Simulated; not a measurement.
# Charge state −1 of H_i (10-fold void) in C (Fd-3m), part 2 of 2

One charge state (−1) of a hydrogen interstitial in C (Fd-3m), run in a cell of 128 host atoms with 1 H put in.

Plane-wave PAW DFT, PBEsol; relaxation and single points of a defect supercell at fixed charge in a uniform background.

So far: Set-up; Relaxation, PBEsol.

## Step 3: Levels and charges at this geometry

Level of this step: plane-wave PAW DFT, PBEsol; single point of a charged defect supercell on the structure relaxed with PBEsol; PAW set soft_1.

The relaxed structure is kept and the sampling changed to a 2×2×2 shifted mesh. This run also reports how far each state near the gap is spread.

The sampling is now a 2×2×2 shifted mesh.

Contents of qm1.point/input.yaml:

```yaml
crystal:
  checkpoint: "../qm1.relax.run"
  host: checkpoint
total_charge: -1
basis:
  ecutwfc: 420
  xc_grid: 2
hamiltonian:
  xc: pbesol
  pseudopotentials: { kind: paw, paw: { folder: soft_1 }, xc_functional: pbe }
kpoints:
  mp_grid: { grid: [2, 2, 2], shift: [0.5, 0.5, 0.5] }
scf:
  occupations: { method: fermi_dirac, width: 0.01 }
  max_iter: 100
output:
  forces: true
  eigenvalues: true
  charged_corrections:
    epsilon: 5.87
    static_epsilon: 5.87
    defect_position: [0.1875, 0.6875, 0.6875]
  eigenstates: { localisation: true }
  populations: true
  band_densities: [{ bands: [v1, v1] }, { bands: [c1, c1] }]
  write_density: true
  write_potential: true
  volumetric_format: npy
checkpoint:
  read: "../qm1.relax.run"
  write: "../qm1.point.run"
  compress: false
  write_wavefunctions: false
  write_every: 100000
```

The run is started by

```
> dft run input.yaml --threads 4 --pin off --max-ram 7536MiB --backend cpu --events-out ev --progress --plain --runs-dir out
```

Numbers of over 12 decimals in the logs are rounded to 6 here.

The program printed:

```text
[...]
crystal.checkpoint: the structure is that of <dir>, a `relax` run, at its step 9: its result, under pbesol at a charge of -1 e; 129 atoms read, 0 with a starting moment; crystal.structure_sha256 for this input is
[...]
Crystal: 129 atoms, lattice volume = 718.100 Å³
Basis set: ecut = 420 eV, 14163 PW (Γ), exchange–correlation on 144×144×144 points (8 copies of the dense FFT grid, shifted against one another)
Bands: 386, of which v1, the nominal top of the filled ones, is band 257 counted from 1 (256 counted from 0)
Symmetry: 1 space group operations
[...]
k-points: 4 of 8 (time reversal used)
[...]
SCF iter   6: F=-31566.491472 eV  HF=-31566.491472 eV  |F-HF|=4.73e-9  |Δ(HF+E_count)|=   6.07e-9  Δρ=2.05e-6  dr2=2.07e-8  ethr=1.95e-11  ⟨swp⟩=14.5  Hψ=10048  notcnv=0
SCF 1 converged in 6 iterations: F = -31566.491472 eV  dr2 = 2.07e-8
[...]
SCF converged after 6 iterations
Free energy (F): -31566.491472 eV
[...]
Internal energy: -31566.491472 eV  (E = F + TS)
E sigma→0 (E₀):  -31566.491472 eV
Fermi energy:    17.314961 eV
[...]
--- Forces (eV/Å), atoms counted from 1 ---
  atom   1  C      0.04753281     0.03775718     0.03736918
  atom   2  C     -0.04771243    -0.03333707    -0.03113418
  [... 21 atoms left out ...]
  atom  24  C     -0.08253729    -0.08238657    -0.20819381
  [... 5 atoms left out ...]
  atom  30  C     -0.08501023    -0.21762430    -0.08634873
  atom  31  C      0.16187359    -0.05958118    -0.07112497
  atom  32  C      0.00886778     0.02333288     0.01313497
  [... 21 atoms left out ...]
  atom  54  C     -0.21754369    -0.08444295    -0.08629241
  atom  55  C     -0.05995679     0.16253734    -0.07125690
  atom  56  C      0.02133922     0.00937632     0.01481778
  [... 4 atoms left out ...]
  atom  61  C     -0.06415780    -0.06223012     0.15453657
  [... 1 atom left out ...]
  atom  63  C      0.03866049     0.04003377     0.03180538
  [... 65 atoms left out ...]
  atom 129  H      0.08683658     0.09558851     0.07689265
  max |Σ_I F_I| component: 1.51e-6 eV/Å
--- Charged-cell corrections in eV (Makov–Payne, q = -1.000 e, ε = 5.870) ---
[...]
E_corr1          = +0.395605  (monopole, q²α_M/2εL)
[...]
--- Band table (eV) ---
[...]
[... further k-points left out ...]
--- Löwdin populations: 129 sites ---
  site symbol       q [e]
     0      C      3.9924
     1      C      3.9932
  [... 21 atoms left out ...]
    23      C      3.9991
  [... 5 atoms left out ...]
    29      C      3.9990
    30      C      4.0091
    31      C      3.9986
  [... 21 atoms left out ...]
    53      C      3.9988
    54      C      4.0086
    55      C      3.9985
  [... 4 atoms left out ...]
    60      C      4.0085
  [... 1 atom left out ...]
    62      C      4.0044
  [... 65 atoms left out ...]
   128      H      0.9795
  spilling = 0.003387 (of n_electrons = 514.000000)
--- Band densities, each state counted as filled ---
  window                                       electrons  max residual (eV)  cut levels
  bands: [v1, v1]                               2.000000             1.5e-9           0
  bands: [c1, c1]                               2.000000             1.8e-4           1
```

Elapsed: 2.1 min, on 4 threads of Arm Neoverse V1, shared host; peak memory 4.8 GiB; 7.7 min of CPU time.

In the SCF lines HF is the Harris–Foulkes energy and dr2 the Hartree energy of the density residual, in eV; the loop may stop once dr2 is under the threshold and the program's other checks hold. Hψ counts applications of the Hamiltonian.

Under PBEsol at a 2×2×2 shifted mesh the largest force component on this structure is 0.25 eV/Å, so it isn't at rest in these settings.

States next to the filling edge at the first k-point, on the run's own zero (eigenstates.tsv). The participation number counts the atoms that a state is spread over, of 129; bands count from 0.

```csv
spin,band,energy (eV),occupation,participation,largest share on,share
both,251,12.303,2.00,122.8,C61,0.02
both,252,12.306,2.00,122.2,C31,0.02
both,253,12.820,2.00,124.8,C63,0.01
both,254,13.338,2.00,125.1,C61,0.01
both,255,13.341,2.00,124.8,C31,0.01
both,256,16.497,2.00,11.2,H129,0.27
both,257,18.048,0.00,124.7,C12,0.01
both,258,18.048,0.00,124.6,C108,0.01
both,259,18.068,0.00,124.2,C108,0.01
both,260,18.113,0.00,120.2,C98,0.01
both,261,18.114,0.00,120.2,C68,0.01
```

Under PBEsol at the first k-point of a 2×2×2 shifted mesh, the highest filled state is spread over 11 of 129 atoms, and the lowest empty one, 1.55 eV above it, is spread over 125 of 129 atoms.

Valence electrons by atom (Löwdin), nearest atoms first, with the excess over far atoms of the same element, which can also hold differences between inequivalent host sites (the log counts sites from 0):

```csv
atom,distance from the centre (Å),electrons,excess
H129,0.02,0.979,-
C31,1.50,4.009,0.017
C55,1.50,4.009,0.016
C61,1.51,4.009,0.016
C63,1.52,4.004,0.012
C24,1.80,3.999,0.006
C56,1.80,3.998,0.006
C54,1.80,3.999,0.006
```

Smooth density of the highest filled band in the ac plane at fractional y = 0.688, through the centre, with atoms of H within 0.45 Å of it.

Ten steps, logarithmic in the rise over the least value, from '0' (0.0 Å⁻³) to '9' (1.2 Å⁻³), each cell a mean:
```
0000000000000000000000000000
0000000000000000000000000000
0000000000000000000000000000
1100011100000000000000000001
2001101110000000000000000001
2024542111000000000000000001
1026886301100000000000000001
1014898510100000000000000000
0001477520000000000000000000
0000024310000000000000000000
0000000000000000000000000000
0000011221100000000000000000
0000001111100000000000000000
0000000000000000000000000000
0000000000000000000000000000
0000000000000000000000000000
0000000000000000000000000000
0000000000000000000000000000
0000000000000000000000000000
0000000000000000000000000000
0000000000000000000000000000
0000000000000000000000000000
0000000000000000000000000000
0000000000000000000000000000
```
Columns run along a (10.1 Å), rows up along c (10.1 Å). Atoms in or near the plane, at fractional coordinates: H at (0.19, 0.69).

Smooth density of the lowest empty band in the ac plane at fractional y = 0.688, through the centre, with atoms of H within 0.45 Å of it.

Ten steps, logarithmic in the rise over the least value, from '0' (0.19 × 1e-3 Å⁻³) to '9' (5.91 × 1e-3 Å⁻³), each cell a mean:
```
8997678999889999999899998767
7888767789999888999999987777
7888876578999877788888887656
7888887667899975677788776545
8987789866778985456678875435
8996468986568997677788887535
7997326898667899888889998755
6886300578776678888888887666
6777555468887656888887777566
7777788878888876787777567657
8877789998888997677777545546
6877678887778997667887676666
6666665555567775578888678887
6555666434467654578887557888
6566677655667765677887667788
7467788866778987777788667667
7546789887889998877688776556
7776789888889988888777887778
8777888878889987888887788888
7778888767889887678887678888
7778888766789987567888777777
6678888755789997656788877666
7766789744679997776678886545
8985589987789998988888997557
```
Columns run along a (10.1 Å), rows up along c (10.1 Å). Atoms in or near the plane, at fractional coordinates: H at (0.19, 0.69).

Electrostatic potential energy in the ac plane at fractional y = 0.688, through the centre, with atoms of H within 0.45 Å of it. With pseudopotentials it is smooth inside the atoms' cores, unlike the true potential.

Values in eV, 13 rows by 16 columns, each cell a mean:
```
  7   9  14  14   7   8  14  14   7   8  14  14   7   9  14  14
 13  13  14  13  13  13  14  12  13  13  13  12  13  13  14  13
 -7   9  13   4  -6  10  13   4  -7   9  13   4  -7   9  14   6
  0   4   3   2  -1   6  14  12   0   6  14  12   1   6  14  13
 14  13  10   1  12  13  14  14  13  13  14  14  13  13  14  14
  0  12  13   4  -2  11  13   6   0  11  13   5  -1  11  13   6
 -6   5  14  10  -6   6  14  10  -6   5  14  10  -6   5  14  10
 13  12  14  14  13  13  14  14  13  12  14  14  13  12  14  14
  6  12  13   8   6  13  13   8   6  12  13   8   6  12  13   8
-11   5  14   7 -11   5  14   7 -10   5  14   7 -11   5  14   7
 11  10  14  14  11  11  14  14  11  11  14  14  11  10  14  14
 11  13  13  11  11  13  13  10  11  13  13  11  11  13  13  10
-12   7  13   5 -12   7  13   4 -11   7  13   5 -11   7  13   5
```
Columns run along a (10.1 Å; values clipped at the 3rd and 97th percentile), rows up along c (10.1 Å). Atoms in or near the plane, at fractional coordinates: H at (0.19, 0.69).

## Step 4: One more run at this charge

The first relaxation is repeated from another random start, with a change in its input.

Contents of qm1.try0/input.yaml:

```yaml
crystal:
  lattice:
    - [0.0, 7.10752372, 7.10752372]
    - [7.10752372, 0.0, 7.10752372]
    - [7.10752372, 7.10752372, 0.0]
  atoms:
    - { symbol: C, position: [0.0, 0.0, 0.0] }
    - { symbol: C, position: [0.0625, 0.0625, 0.0625] }
[... 21 atom lines left out ...]
    - { symbol: C, position: [0.0625, 0.5625, 0.8125] }
[... 5 atom lines left out ...]
    - { symbol: C, position: [0.0625, 0.8125, 0.5625] }
    - { symbol: C, position: [0.0, 0.75, 0.75] }
    - { symbol: C, position: [0.0625, 0.8125, 0.8125] }
[... 16 atom lines left out ...]
    - { symbol: C, position: [0.25, 0.5, 0.0] }
[... 4 atom lines left out ...]
    - { symbol: C, position: [0.3125, 0.5625, 0.5625] }
    - { symbol: C, position: [0.25, 0.5, 0.75] }
    - { symbol: C, position: [0.3125, 0.5625, 0.8125] }
[... 4 atom lines left out ...]
    - { symbol: C, position: [0.25, 0.75, 0.5] }
    - { symbol: C, position: [0.3125, 0.8125, 0.5625] }
    - { symbol: C, position: [0.25, 0.75, 0.75] }
[... 65 atom lines left out ...]
    - { symbol: H, position: [0.1875, 0.6875, 0.6875] }
  host:
    repeats: [4, 4, 4]
    atoms:
      - { symbol: C, position: [0.0, 0.0, 0.0] }
      - { symbol: C, position: [0.25, 0.25, 0.25] }
total_charge: -1
basis:
  ecutwfc: 420
  xc_grid: 2
hamiltonian:
  xc: pbesol
  pseudopotentials: { kind: paw, paw: { folder: soft_1 }, xc_functional: pbe }
kpoints:
  mp_grid: { grid: [1, 1, 1], shift: [0.25, 0.25, 0.25] }
scf:
  occupations: { method: fixed }
  max_iter: 100
output:
  forces: true
  charged_corrections:
    epsilon: 5.87
    static_epsilon: 5.87
    defect_position: [0.1875, 0.6875, 0.6875]
relax:
  f_tol: 0.02
  max_steps: 40
  random_displacement: { amplitude: 0.05, seed: 117 }
magnetization:
  spin_polarized: true
  initial_magnetization: 2
  spin_locking: { lock_magnetization: hard }
```

The program printed:

```text
[...]
Crystal: 129 atoms, lattice volume = 718.100 Å³
Basis set: ecut = 420 eV, 14163 PW (Γ), exchange–correlation on 144×144×144 points (8 copies of the dense FFT grid, shifted against one another)
Bands: 387, of which v1, the nominal top of the filled ones, is band 257 counted from 1 (256 counted from 0)
Symmetry: 1 space group operations
k-points: 1
[...]
Starting moments: Σ|m| = 2 μB on 129 of 129 sites
[...]
SCF iter   1: F=—  HF=-31591.489078 eV  |F-HF|=—  |Δ(HF+E_count)|=         —  Δρ=7.04e-2 (↑6.99e-2 ↓7.04e-2)  dr2=9.77e1  dr2_m=2.14e-1  M=2.000 μB ∫|m|=2.000 μB  β_m=0.30  ethr=3.10e-3  ⟨swp⟩=4.0  Hψ=2626  notcnv=0  defer=242
[...]
spin=Collinear: Resta preconditioning applied to the charge; magnetization (m = ρ↑ − ρ↓) channel mixes plain (no charge-response kernel on spin).
SCF iter   2: F=—  HF=-31573.885783 eV  |F-HF|=—  |Δ(HF+E_count)|=    1.76e1  Δρ=5.10e-2 (↑5.07e-2 ↓5.10e-2)  dr2=5.22e1  dr2_m=1.25e-1  M=2.000 μB ∫|m|=2.002 μB  β_m=0.65  ethr=3.10e-3  ⟨swp⟩=3.0  Hψ=1313  notcnv=0  defer=249
[...]
SCF iter   9: F=-31553.839175 eV  HF=-31553.839175 eV  |F-HF|=4.01e-8  |Δ(HF+E_count)|=   2.18e-7  Δρ=3.32e-6 (↑3.32e-6 ↓2.00e-6)  dr2=1.32e-7  dr2_m=1.48e-8  M=2.000 μB ∫|m|=2.040 μB  ethr=1.94e-10  ⟨swp⟩=3.0  Hψ=1329  notcnv=0
SCF 1 converged in 9 iterations: F = -31553.839175 eV  dr2 = 1.32e-7
[...]
relax step   1: F+E_penalty+E_count = -31553.83917474 eV  Δ(F+E_penalty+E_count) = +0.000e0 eV  max|allowed force component| = 3.141e0 eV/Å  Δτ_max = 0.0000 Å  (9 SCF iters, dr2 threshold 1.00e-5 eV, accepted)
[...]
relax step   2: F+E_penalty+E_count = -31559.56817958 eV  Δ(F+E_penalty+E_count) = -5.729e0 eV  max|allowed force component| = 1.847e0 eV/Å  Δτ_max = 0.0566 Å  (5 SCF iters, dr2 threshold 1.00e-4 eV, accepted)
[...]
relax step   5: F+E_penalty+E_count = -31561.04049366 eV  Δ(F+E_penalty+E_count) = -9.594e-3 eV  max|allowed force component| = 3.573e-2 eV/Å  Δτ_max = 0.0075 Å  (7 SCF iters, accepted)
[...]
relax step   7: F+E_penalty+E_count = -31561.04147573 eV  Δ(F+E_penalty+E_count) = -2.331e-4 eV  max|allowed force component| = 1.845e-2 eV/Å  Δτ_max = 0.0031 Å  (5 SCF iters, accepted)
NSCF: frozen V_eff on 1 k-points
[...]
SCF converged after 5 iterations
Magnetization: 2.0000 μB (258.0000 up, 256.0000 down)
Absolute magnetization: 2.0354 μB (∫|ρ↑−ρ↓|, with the PAW one-centre terms)
[...]
Per-site moments (μB) at R_I (Å): [(0.0030977, 0.633529), (0.00282951, 0.632801), (0.00271449, 0.633221), [... 126 left out ...]
Free energy (F): -31561.041476 eV
[...]
Internal energy: -31561.041476 eV  (E = F + TS)
E sigma→0 (E₀):  -31561.041476 eV
Fermi energy:    17.323005 (↑ 18.000163, ↓ 13.355530) eV
[...]
--- Forces (eV/Å), atoms counted from 1 ---
  atom   1  C      0.00295953    -0.00348780     0.00335008
  atom   2  C      0.00190459     0.00145052    -0.00602300
  [... 27 atoms left out ...]
  atom  30  C      0.00010814    -0.01022007    -0.00256806
  atom  31  C      0.00373094     0.00150450    -0.00127890
  atom  32  C      0.00351788     0.00193551    -0.00652927
  [... 21 atoms left out ...]
  atom  54  C      0.00046256     0.00087521     0.00233307
  atom  55  C     -0.00060902     0.00187917     0.00218474
  atom  56  C      0.00762965    -0.01213311     0.00649561
  [... 4 atoms left out ...]
  atom  61  C     -0.00076014     0.00425180     0.00076419
  atom  62  C     -0.00813212     0.00290834     0.00257979
  atom  63  C      0.00092760     0.01844507    -0.00067833
  [... 65 atoms left out ...]
  atom 129  H     -0.00627318    -0.00548967    -0.00526411
  max |Σ_I F_I| component: 2.35e-5 eV/Å
--- Charged-cell corrections in eV (Makov–Payne, q = -1.000 e, ε = 5.870) ---
[...]
E_corr1          = +0.395605  (monopole, q²α_M/2εL)
[...]
--- Band table (eV) ---
[...]
--- Relaxed structure (7 steps of the walk, 6 accepted, 0 SCFs on fresh bases) ---
  F+E_penalty+E_count = -31561.04147573 eV   max|allowed force component| = 1.845e-2 eV/Å
  atoms:
    - { symbol: C, position: [0.000223, -0.000271, -0.000356] }
    - { symbol: C, position: [0.063176, 0.062323, 0.061725] }
    [... 27 atoms left out ...]
    - { symbol: C, position: [0.060812, 0.814288, 0.560488] }
    - { symbol: C, position: [-0.000528, 0.750533, 0.749400] }
    - { symbol: C, position: [0.061189, 0.814009, 0.813813] }
    [... 21 atoms left out ...]
    - { symbol: C, position: [0.315212, 0.560428, 0.559581] }
    - { symbol: C, position: [0.250439, 0.498845, 0.750143] }
    - { symbol: C, position: [0.315136, 0.559953, 0.814038] }
    [... 4 atoms left out ...]
    - { symbol: C, position: [0.250996, 0.749938, 0.498482] }
    - { symbol: C, position: [0.314403, 0.814340, 0.560184] }
    - { symbol: C, position: [0.250513, 0.750298, 0.749600] }
    [... 65 atoms left out ...]
    - { symbol: H, position: [0.187813, 0.685876, 0.687155] }
```

The job ended after 3.7 min (4 threads; peak memory 3.1 GiB).

The change under test: higher spin. Keys that steer the run, such as step limits, occupations and the start, can differ too, as the input shows.

Relaxation path:

```csv
step,energy less that of the first step (eV),largest force component (eV/Å)
1,0.0000,3.1413
2,-5.7290,1.8465
3,-7.1917,0.1550
4,-7.1251,0.3592
5,-7.2013,0.0357
6,-7.2021,0.0252
7,-7.2023,0.0184
```

Relaxation step 4 was tried and not accepted.

The atoms that moved most (Å, from the sites as typed, ahead of the random displacement, the mean shift of all atoms taken out):

```csv
atom,dx,dy,dz,length
C24,0.000,0.005,-0.030,0.031
C56,-0.001,0.030,0.000,0.030
C54,-0.030,-0.001,0.004,0.030
C62,0.003,-0.002,0.026,0.026
C30,0.004,-0.026,0.000,0.026
C32,0.026,0.001,0.001,0.026
C48,-0.008,0.012,-0.009,0.017
C60,-0.009,-0.009,0.010,0.016
```

With the change (higher spin) the relaxation ends 1.497 eV above the first.

The relaxation ends 56 meV an atom lower than the displaced start, with a largest force component of 0.018 eV/Å.

## Step 5: Results

```yaml
charge: −1
total_moment: none, the run has no spin polarisation
energy_gained_in_the_first_finished_relaxation_of_this_state_as_set_up: 7.32 eV, from the start as set up
largest_displacement_from_the_places_given_at_the_start: 0.04 Å
neighbours_of_h129: C 1.49, C 1.50, C 1.50, C 1.55, C 1.79, C 1.79, C 1.79, C 1.82, C 1.82, C 1.82 Å
correction_by_place_levels_image_charge_and_alignment_pbesol: 0.31 eV
highest_filled_state_at_the_first_k_point: spread over 11 of 129 atoms
lowest_empty_state_at_the_first_k_point: 1.55 eV above it, spread over 125 of 129 atoms
```

**Reading.** At charge −1 the cell relaxes by 7.32 eV from its start (a figure that depends in part on that start) in its first finished relaxation; after the last one (PBEsol) atoms stand up to 0.04 Å from the places given at the start; at the first k-point the highest filled state is spread over 11 of 129 atoms and the lowest empty one lies 1.55 eV above it. place-levels (PBEsol) holds charge −1 at 0 μB, and puts (0/−1) at 3.55 eV above the valence top, with a gap of 4.02 eV. The energy fell by 7.321 eV from the randomly displaced start; against the sites as typed, C31 ends farthest off, by 0.04 Å, once the mean shift is taken out. Against a neutral run at the same places, place-levels reads the difference in charge as narrow (1.40 Å where it is widest against the cell, wide from 1.42 Å); the carrier so read can be that of either run. With the change (higher spin) the relaxation ends 1.497 eV above the first. Limits: PBEsol makes the gap too small and tends to spread out bound carriers; force components of up to 0.25 eV/Å remain in a run at the final settings.

[Logs are printed without paths, hosts, clocks, repeated set-up lines and the standing remarks that a program may print on its own settings, such as how far it seeks lower states.]

[Hosts, paths, dates, database ids (printed as entryN), source tags and the programs' standing remarks are cut or masked in the printed files.]

[A defect's name tells the site on which it was built; relaxed atoms can leave that site.]

[For some hosts the program warned that the k-mesh of the response run may be too coarse for force constants and the static dielectric constant; such warnings are not shown here.]
